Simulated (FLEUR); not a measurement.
# CrPdO2: a ladder in the basis cutoff

Wanted: the cheapest choice of the basis cutoff that holds the magnetic results of CrPdO2.

Main program and level: FLEUR MaX-R8.1; PBE with U = 3.5 eV on Cr d; all-electron FLAPW, Dirac cores, scalar-relativistic bands.

## (1) Starting point

Symmetry: R-3m, No. 166, trigonal system. Conventional cell: a = 2.944 Å, b = 2.944 Å, c = 18.058 Å, α = 90.00°, β = 90.00°, γ = 120.00°. Nearest to Cr lie 6 O at 1.97 Å. Pd has 2 O at 2.01 Å nearest. Nearest to O lie 3 Cr at 1.97 Å and 1 Pd at 2.01 Å. Farther neighbours and most contacts between anions are not listed.

As a file:

```xyz
4
Lattice="1.4721 0.8499 6.0194 -1.4721 0.8499 6.0194 0.0000 -1.6998 6.0194" Properties=species:S:1:pos:R:3 pbc="T T T"
Cr    0.0000    0.0000    9.0291
Pd    0.0000    0.0000    0.0000
O     0.0000    0.0000   16.0478
O     0.0000    0.0000    2.0103
```

The cell comes from a database of computed structures and need not be the stable phase.

## (2) Rung 1 (Kmax 2.64 1/bohr), start ferro +

The ladder starts at a small basis and climbs, to see from where on the results stand still.

inpgen writes inp.xml from crystal.txt; cutoffs, mixing, functional, smearing and local orbitals are then set in the file. The k list default-1 (kpts.xml, not shown) is a Γ-centred 8×8×8 mesh; where the ranks do not divide the number of points, some are split in two of half the weight.

inp.xml

```
<?xml version="1.0" encoding="UTF-8" standalone="no"?>
<fleurInput fleurInputVersion="0.39">
   <comment>
      CrPdO2
   </comment>
   <calculationSetup>
      <cutoffs Kmax="2.64" Gmax="7.9" GmaxXC="7.9" numbands="0"/>
      <scfLoop itmax="130" minDistance="0.0001" maxIterBroyd="15" imix="Anderson" alpha="0.05" precondParam="0.0" spinf="2.0" sdNocoIR="T"/>
      <coreElectrons ctail="T" frcor="F" kcrel="0" coretail_lmax="0"/>
      <xcFunctional name="pbe" relativisticCorrections="F"/>
      <magnetism jspins="2"/>
      <soc l_soc="F" theta="0.0" phi="0.0" spav="F"/>
      <expertModes spex="0" secvar="F"/>
      <geometryOptimization l_f="F" forcealpha="1.0" forcemix="BFGS" epsdisp="0.00001" epsforce="0.00001"/>
      <ldaU l_linMix="F" mixParam="0.05" spinf="1.0"/>
   </calculationSetup>
   <cell>
      <bzIntegration valenceElectrons="42.0" mode="hist" fermiSmearingEnergy="0.00183747">
         <kPointListSelection listName="default-1"/>
         <xi:include xmlns:xi="http://www.w3.org/2001/XInclude" href="kpts.xml"> </xi:include>
      </bzIntegration>
      <xi:include xmlns:xi="http://www.w3.org/2001/XInclude" href="sym.xml"> </xi:include>
      <bulkLattice scale="1.0">
         <bravaisMatrix>
            <row-1>    2.7817832282459318     1.6060632955983400    11.3750129740966681</row-1>
            <row-2>   -2.7817832282459318     1.6060632955983400    11.3750129740966681</row-2>
            <row-3>    0.0000000000000000    -3.2121265913667556    11.3750129740777712</row-3>
         </bravaisMatrix>
      </bulkLattice>
   </cell>
   <atomSpecies>
      <species name="Chromium (3.000" element="Cr" atomicNumber="24">
         <mtSphere radius="2.32" gridPoints="767" logIncrement="0.016"/>
         <atomicCutoffs lmax="8" lnonsphr="6"/>
         <electronConfig flipSpins="F">
            <coreConfig>(1s1/2) (2s1/2) (2p1/2) (2p3/2)</coreConfig>
            <valenceConfig>(3s1/2) (3p1/2) (3p3/2) (4s1/2) (3d3/2) (3d5/2)</valenceConfig>
            <stateOccupation state="(4s1/2)" spinUp="0.5" spinDown="0.5"/>
            <stateOccupation state="(3d3/2)" spinUp="1.0" spinDown="1.0"/>
            <stateOccupation state="(3d5/2)" spinUp="3.0" spinDown="0.0"/>
         </electronConfig>
         <energyParameters s="4" p="4" d="3" f="4"/>
         <ldaU l="2" U="3.5" J="0.0" l_amf="F"/>
         <lo type="SCLO" l="0" n="3" eDeriv="0"/>
         <lo type="SCLO" l="1" n="3" eDeriv="0"/>
      </species>
      <species name="Palladium (Pd)" element="Pd" atomicNumber="46">
         <mtSphere radius="2.39" gridPoints="791" logIncrement="0.016"/>
         <atomicCutoffs lmax="8" lnonsphr="6"/>
         <electronConfig flipSpins="F">
            <coreConfig>(1s1/2) (2s1/2) (2p1/2) (2p3/2) (3s1/2) (3p1/2) (3p3/2) (4s1/2) (3d3/2) (3d5/2)</coreConfig>
            <valenceConfig>(4p1/2) (4p3/2) (5s1/2) (4d3/2) (4d5/2)</valenceConfig>
            <stateOccupation state="(5s1/2)" spinUp="0.500000" spinDown="0.500000"/>
            <stateOccupation state="(4d3/2)" spinUp="1.800000" spinDown="1.800000"/>
            <stateOccupation state="(4d5/2)" spinUp="2.700000" spinDown="2.700000"/>
         </electronConfig>
         <energyParameters s="5" p="5" d="4" f="4"/>
         <lo type="SCLO" l="1" n="4" eDeriv="0"/>
      </species>
      <species name="Oxygen (O)" element="O" atomicNumber="8">
         <mtSphere radius="1.31" gridPoints="433" logIncrement="0.024"/>
         <atomicCutoffs lmax="6" lnonsphr="4"/>
         <electronConfig flipSpins="F">
            <coreConfig>(1s1/2)</coreConfig>
            <valenceConfig>(2s1/2) (2p1/2) (2p3/2)</valenceConfig>
            <stateOccupation state="(2p1/2)" spinUp="0.666667" spinDown="0.666667"/>
            <stateOccupation state="(2p3/2)" spinUp="1.333333" spinDown="1.333333"/>
         </electronConfig>
         <energyParameters s="2" p="2" d="3" f="4"/>
      </species>
   </atomSpecies>
   <atomGroups>
      <atomGroup species="Chromium (3.000">
         <relPos label="                   1">1.000/2.000 1.000/2.000 1.000/2.000</relPos>
         <force calculate="T" relaxXYZ="TTT"/>
      </atomGroup>
      <atomGroup species="Palladium (Pd)">
         <relPos label="                   2">.0000000000 .0000000000 .0000000000</relPos>
         <force calculate="T" relaxXYZ="TTT"/>
      </atomGroup>
      <atomGroup species="Oxygen (O)">
         <relPos label="                   3">-.1113259100 -.1113259100 -.1113259100</relPos>
         <relPos label="                   4">.1113259100 .1113259100 .1113259100</relPos>
         <force calculate="T" relaxXYZ="TTT"/>
      </atomGroup>
   </atomGroups>
   <output dos="F" band="F" slice="F">
      <bandDOS minEnergy="-.5*Htr" maxEnergy="0.5*Htr" sigma="0.015" storeEVData="T"/>
      <plotting iplot="0" polar="F">
         <plot TwoD="T" vec1="  1.0  0.0  0.0" vec2="  0.0  1.0  0.0" vec3="  0.0  0.0  1.0" zero="  0.0  0.0  0.0" file="plot"/>
      </plotting>
      <moessbauerParams electricFieldGradient="F" isomerShift="F" coreHyperfine="F" valenceHyperfine="F"/>
   </output>
</fleurInput>
```

crystal.txt

```
CrPdO2
&input film=F cartesian=F /
1.47205629008  0.84989209531  6.01939763970
-1.47205629008  0.84989209531  6.01939763970
0.00000000000  -1.69978419071  6.01939763969
1.8897261246
1.0 1.0 1.0

4
24 0.50000000000  0.50000000000  0.50000000000 : 3.000
46 0.00000000000  0.00000000000  0.00000000000
8 0.88867409000  0.88867409000  0.88867409000
8 0.11132591000  0.11132591000  0.11132591000

&kpt div1=8 div2=8 div3=8 gamma=T /
```

Command:

```
$ OMP_NUM_THREADS=1 inpgen -f crystal.txt > inpgen.log  # inp.xml is then edited as shown
$ OMP_NUM_THREADS=1 mpirun -n 2 fleur_MPI > fleur.log
```

Log:

```text
Welcome to FLEUR        (www.flapw.de)
      MaX-Release 8.1          (www.max-centre.eu)

 ========== k-point set info ==========
 Selected k-point list: default-1
 k-point list type: mesh
 0 x 0 x 0
 Number of k points: 66

 ------------Calculation Setup---------------------------
 Number of MPI-tasks      :            2
 Number of PE/node        :            2
 Number of OMP-threads    :            1
 k-points in parallel     :            2
 pe's per k-point         :            1
 No of k-point loops      :           33
 Eigenvalue solver        :       lapack
 Number of basis functions:          125
 Approximate size of matrices (H+S) per k-point:         0.000 GB
 --------------------------------------------------------
 no density matrix found ... skipping LDA+U
 Reset of history
 Iteration:     1   Distance:      52.35235109 me/bohr^3
 Iteration:     2   Distance:      47.67214157 me/bohr^3
 Iteration:     3   Distance:      44.08899701 me/bohr^3
 Iteration:     4   Distance:      35.89670672 me/bohr^3
 Iteration:     5   Distance:      13.95192129 me/bohr^3
 Iteration:     6   Distance:       8.75738849 me/bohr^3
 Iteration:     7   Distance:       4.83416677 me/bohr^3
 Iteration:     8   Distance:       4.42963577 me/bohr^3
 Iteration:     9   Distance:       2.34507094 me/bohr^3
 Iteration:    10   Distance:       1.08142958 me/bohr^3
 Iteration:    11   Distance:       1.16011184 me/bohr^3
 Iteration:    12   Distance:       0.51552483 me/bohr^3
 Iteration:    13   Distance:       0.48706962 me/bohr^3
 Iteration:    14   Distance:       0.23793373 me/bohr^3
 Iteration:    15   Distance:       0.24370198 me/bohr^3
 Iteration:    16   Distance:       0.08149745 me/bohr^3
 Iteration:    17   Distance:       0.06695131 me/bohr^3
 Iteration:    18   Distance:       0.03568641 me/bohr^3
 Iteration:    19   Distance:       0.02718681 me/bohr^3
 Iteration:    20   Distance:       0.00774950 me/bohr^3
 Iteration:    21   Distance:       0.00896503 me/bohr^3
 Iteration:    22   Distance:       0.00395896 me/bohr^3
 Iteration:    23   Distance:       0.00181525 me/bohr^3
 Iteration:    24   Distance:       0.00175087 me/bohr^3
 Iteration:    25   Distance:       0.00051229 me/bohr^3
 Iteration:    26   Distance:       0.00013431 me/bohr^3
 Iteration:    27   Distance:       0.00010313 me/bohr^3
 Iteration:    28   Distance:       0.00002660 me/bohr^3

 ********************************************************************
 Run finished successfully
 Stop message:
   all done
 ********************************************************************

--- out.xml (last complete iteration) ---
<iteration numberForCurrentRun="   28" overallNumber="   28">
         [... left out ...]
         <bandgap value="0.0122398852" units="eV"/>
         <sumValenceSingleParticleEnergies value="-22.4349008299" units="Htr"/>
         <FermiEnergy value="0.2491453110" units="Htr"/>
         <valenceDensity>
            <mtCharges spin="1">
               <mtCharge atomType="1" total="7.8673626" s="1.1513034" p="3.1941340" d="3.3575421" f="0.0960857"/>
               <mtCharge atomType="2" total="7.2388758" s="0.1411784" p="3.0919845" d="3.9412840" f="0.0364569"/>
               <mtCharge atomType="3" total="1.6793118" s="0.6532501" p="1.0183662" d="0.0062018" f="0.0012424"/>
            </mtCharges>
            <mtCharges spin="2">
               <mtCharge atomType="1" total="5.0433820" s="1.1297575" p="3.1781361" d="0.5716593" f="0.0933789"/>
               <mtCharge atomType="2" total="7.2438439" s="0.1350294" p="3.0896873" d="3.9560832" f="0.0352957"/>
               <mtCharge atomType="3" total="1.7003241" s="0.6540689" p="1.0409360" d="0.0044500" f="0.0007528"/>
            </mtCharges>
            <spinDependentCharge spin="1" total="22.4684590" interstitial="4.0035969" mtSpheres="18.4648620"/>
            <spinDependentCharge spin="2" total="19.5315410" interstitial="3.8436669" mtSpheres="15.6878741"/>
            <totalCharge value="42.0000000000"/>
         </valenceDensity>
         [... left out ...]
         <magneticMomentsInMTSpheres units="muBohr">
            <globalMagMoment atomType="1" vec="0.00000   0.00000   2.82398"/>
            <localMagMoment atomType="1" vec="0.00000   0.00000   2.82398"/>
            <globalMagMoment atomType="2" vec="0.00000   0.00000  -0.00497"/>
            <localMagMoment atomType="2" vec="0.00000   0.00000  -0.00497"/>
            <globalMagMoment atomType="3" vec="0.00000   0.00000  -0.02101"/>
            <localMagMoment atomType="3" vec="0.00000   0.00000  -0.02101"/>
         </magneticMomentsInMTSpheres>
         [... left out ...]
         <totalEnergy value="    -6246.4136562870" units="Htr">
            <sumOfEigenvalues value="    -3712.3914081317">
               <coreElectrons value="-3689.9565073019"/>
               <valenceElectrons value="-22.4349008299"/>
            </sumOfEigenvalues>
            <densityCoulombPotentialIntegral value="-9918.8422901585"/>
            <densityEffectivePotentialIntegral value="-10191.1370468908"/>
            <chargeDenXCDenIntegral value="-209.2693208151"/>
            <FockExchangeEnergyValence value="0.0000000000"/>
            <FockExchangeEnergyCore value="0.0000000000"/>
         [... left out ...]
            <dftUCorrection value="-0.1779755626"/>
            <tkbTimesEntropy value="0.0003183018"/>
            <freeEnergy value="-6246.4139745887"/>
            <extrapolationTo0K value="-6246.4138154378"/>
         </totalEnergy>
         [... left out ...]
         <ldaUDensityMatrixConvergence>
            <distance spin="1" distance="0.000001"/>
            <distance spin="2" distance="0.000001"/>
         </ldaUDensityMatrixConvergence>
         <densityConvergence units="me/bohr^3">
            <chargeDensity spin="1" distance="0.0000159750"/>
            <chargeDensity spin="2" distance="0.0000174090"/>
            <overallChargeDensity distance="0.0000265971"/>
            <spinDensity distance="0.0000202272"/>
         </densityConvergence>
      </iteration>
```

The job ended after 76 s (2 MPI ranks of Intel Xeon Platinum 8375C at 2.90GHz (Ice Lake), shared host; peak memory 0.17 GiB).

Spin moment in the muffin-tin sphere by atom:

| atom | spin moment in the muffin-tin sphere (μB) |
| --- | --- |
| Cr1 | 2.82 |
| Pd2 | -0.01 |
| O3 | -0.02 |
| O4 | -0.02 |

Read from the output:

```
free energy                                                       : -169973.5833 eV
program's band gap on this mesh (in a metal only a level spacing) : 0.01224 eV
magnetization                                                     : 2.937 μB
final state                                                       : ferromagnetic
```

After 28 cycles the largest moment stands at 2.82 μB.

## (3) Rung 2 (Kmax 3.3 1/bohr), start ferro +

inp.xml, as its differences from that of step 2:

```diff
@@ -6,3 +6,3 @@
    <calculationSetup>
-      <cutoffs Kmax="2.64" Gmax="7.9" GmaxXC="7.9" numbands="0"/>
+      <cutoffs Kmax="3.3" Gmax="9.9" GmaxXC="9.9" numbands="0"/>
       <scfLoop itmax="130" minDistance="0.0001" maxIterBroyd="15" imix="Anderson" alpha="0.05" precondParam="0.0" spinf="2.0" sdNocoIR="T"/>
```

crystal.txt is that of step 2.

Log:

```text
[banner, memory and clock lines left out]
Welcome to FLEUR        (www.flapw.de)
      MaX-Release 8.1          (www.max-centre.eu)

 ========== k-point set info ==========
 Selected k-point list: default-1
 k-point list type: mesh
 0 x 0 x 0
 Number of k points: 66

 [... set-up left out ...]
 no density matrix found ... skipping LDA+U
 Reset of history
 Iteration:     1   Distance:      36.07039257 me/bohr^3
 Iteration:     2   Distance:      29.78402534 me/bohr^3
 Iteration:     3   Distance:      27.04331525 me/bohr^3
 Iteration:     4   Distance:      18.86029030 me/bohr^3
 Iteration:     5   Distance:      15.07019642 me/bohr^3
 Iteration:     6   Distance:       3.49660980 me/bohr^3
 Iteration:     7   Distance:       3.20881617 me/bohr^3
 Iteration:     8   Distance:       3.01942869 me/bohr^3
[... lines left out ...]
 Iteration:    19   Distance:       0.00497082 me/bohr^3
 Iteration:    20   Distance:       0.00279681 me/bohr^3
 Iteration:    21   Distance:       0.00140505 me/bohr^3
 Iteration:    22   Distance:       0.00061614 me/bohr^3
 Iteration:    23   Distance:       0.00023276 me/bohr^3
 Iteration:    24   Distance:       0.00009628 me/bohr^3

 ********************************************************************
 Run finished successfully
 Stop message:
   all done
 ********************************************************************

--- out.xml (last complete iteration) ---
<iteration numberForCurrentRun="   24" overallNumber="   24">
         [... left out ...]
         <bandgap value="0.0012320866" units="eV"/>
         <sumValenceSingleParticleEnergies value="-20.0766851153" units="Htr"/>
         <FermiEnergy value="0.2748852292" units="Htr"/>
         [... left out ...]
         <magneticMomentsInMTSpheres units="muBohr">
            <globalMagMoment atomType="1" vec="0.00000   0.00000   2.86775"/>
            <globalMagMoment atomType="2" vec="0.00000   0.00000  -0.03603"/>
            <globalMagMoment atomType="3" vec="0.00000   0.00000  -0.02055"/>
         </magneticMomentsInMTSpheres>
         [... left out ...]
         <totalEnergy value="    -6247.9146010056" units="Htr">
            <sumOfEigenvalues value="    -3704.8763193595">
               <coreElectrons value="-3684.7996342442"/>
               <valenceElectrons value="-20.0766851153"/>
            </sumOfEigenvalues>
         [... left out ...]
            <freeEnergy value="-6247.9150203894"/>
            <extrapolationTo0K value="-6247.9148106975"/>
         </totalEnergy>
         [... left out ...]
         <ldaUDensityMatrixConvergence>
            <distance spin="1" distance="0.000004"/>
            <distance spin="2" distance="0.000002"/>
         </ldaUDensityMatrixConvergence>
         <densityConvergence units="me/bohr^3">
            <chargeDensity spin="1" distance="0.0000781352"/>
            <chargeDensity spin="2" distance="0.0000329602"/>
            <overallChargeDensity distance="0.0000962768"/>
            <spinDensity distance="0.0000715105"/>
         </densityConvergence>
      </iteration>
```

Run time: 1.9 min. Hardware: 2 MPI ranks; peak memory 0.17 GiB; 3.6 min of CPU time.

Spin moment in the muffin-tin sphere by atom:

| atom | spin moment in the muffin-tin sphere (μB) |
| --- | --- |
| Cr1 | 2.87 |
| Pd2 | -0.04 |
| O3 | -0.02 |
| O4 | -0.02 |

Numbers from this step:

```
free energy                                                       : -170014.4289 eV
program's band gap on this mesh (in a metal only a level spacing) : 0.001232 eV
magnetization                                                     : 2.898 μB
final state                                                       : ferromagnetic
```

The largest moment moves by +0.04 μB from rung 1, at 1.5 times its CPU time.

## (4) Rung 3 (Kmax 3.96 1/bohr), start ferro +

inp.xml, as its differences from that of step 3:

```diff
@@ -6,3 +6,3 @@
    <calculationSetup>
-      <cutoffs Kmax="3.3" Gmax="9.9" GmaxXC="9.9" numbands="0"/>
+      <cutoffs Kmax="3.96" Gmax="11.9" GmaxXC="11.9" numbands="0"/>
       <scfLoop itmax="130" minDistance="0.0001" maxIterBroyd="15" imix="Anderson" alpha="0.05" precondParam="0.0" spinf="2.0" sdNocoIR="T"/>
```

crystal.txt is that of step 3.

Log:

```text
[banner, memory and clock lines left out]
Welcome to FLEUR        (www.flapw.de)
      MaX-Release 8.1          (www.max-centre.eu)

 ========== k-point set info ==========
 Selected k-point list: default-1
 k-point list type: mesh
 0 x 0 x 0
 Number of k points: 66

 [... set-up left out ...]
 no density matrix found ... skipping LDA+U
 Reset of history
 Iteration:     1   Distance:      39.83135144 me/bohr^3
 Iteration:     2   Distance:      31.60101248 me/bohr^3
 Iteration:     3   Distance:      27.48980479 me/bohr^3
 Iteration:     4   Distance:      15.43362539 me/bohr^3
[...]
[... left out ...]
            <freeEnergy value="-6248.3214650402"/>
            <extrapolationTo0K value="-6248.3212562747"/>
         </totalEnergy>
         [... left out ...]
         <ldaUDensityMatrixConvergence>
            <distance spin="1" distance="0.000001"/>
            <distance spin="2" distance="0.000001"/>
         </ldaUDensityMatrixConvergence>
         <densityConvergence units="me/bohr^3">
            <chargeDensity spin="1" distance="0.0000201532"/>
            <chargeDensity spin="2" distance="0.0000172864"/>
            <overallChargeDensity distance="0.0000264357"/>
            <spinDensity distance="0.0000266664"/>
         </densityConvergence>
      </iteration>
```

The job ended after 4 min (2 MPI ranks; peak memory 0.21 GiB; 7.6 min of CPU time).

Numbers from this step:

* free energy: -170025.4888 eV
* program's band gap on this mesh (in a metal only a level spacing): 0.006234 eV
* magnetization: 2.914 μB
* final state: ferromagnetic
* largest moment: 2.868 μB

The largest moment is that of rung 2, at 2.1 times its CPU time.

[end of part 1 of 2]

[Logs and program files are shortened in this print: banners, set-up blocks, solver, clock and traceback lines can be left out without a mark of their own.]

[Logs are printed without paths, hosts, clocks, repeated set-up lines and the standing remarks that a program may print on its own settings, such as how far it seeks lower states.]

[Hosts, paths, dates, database ids (printed as entryN), source tags and the programs' standing remarks are cut or masked in the printed files.]

[Where a cell is said to come from a database of computed structures, the database is the Materials Project.]
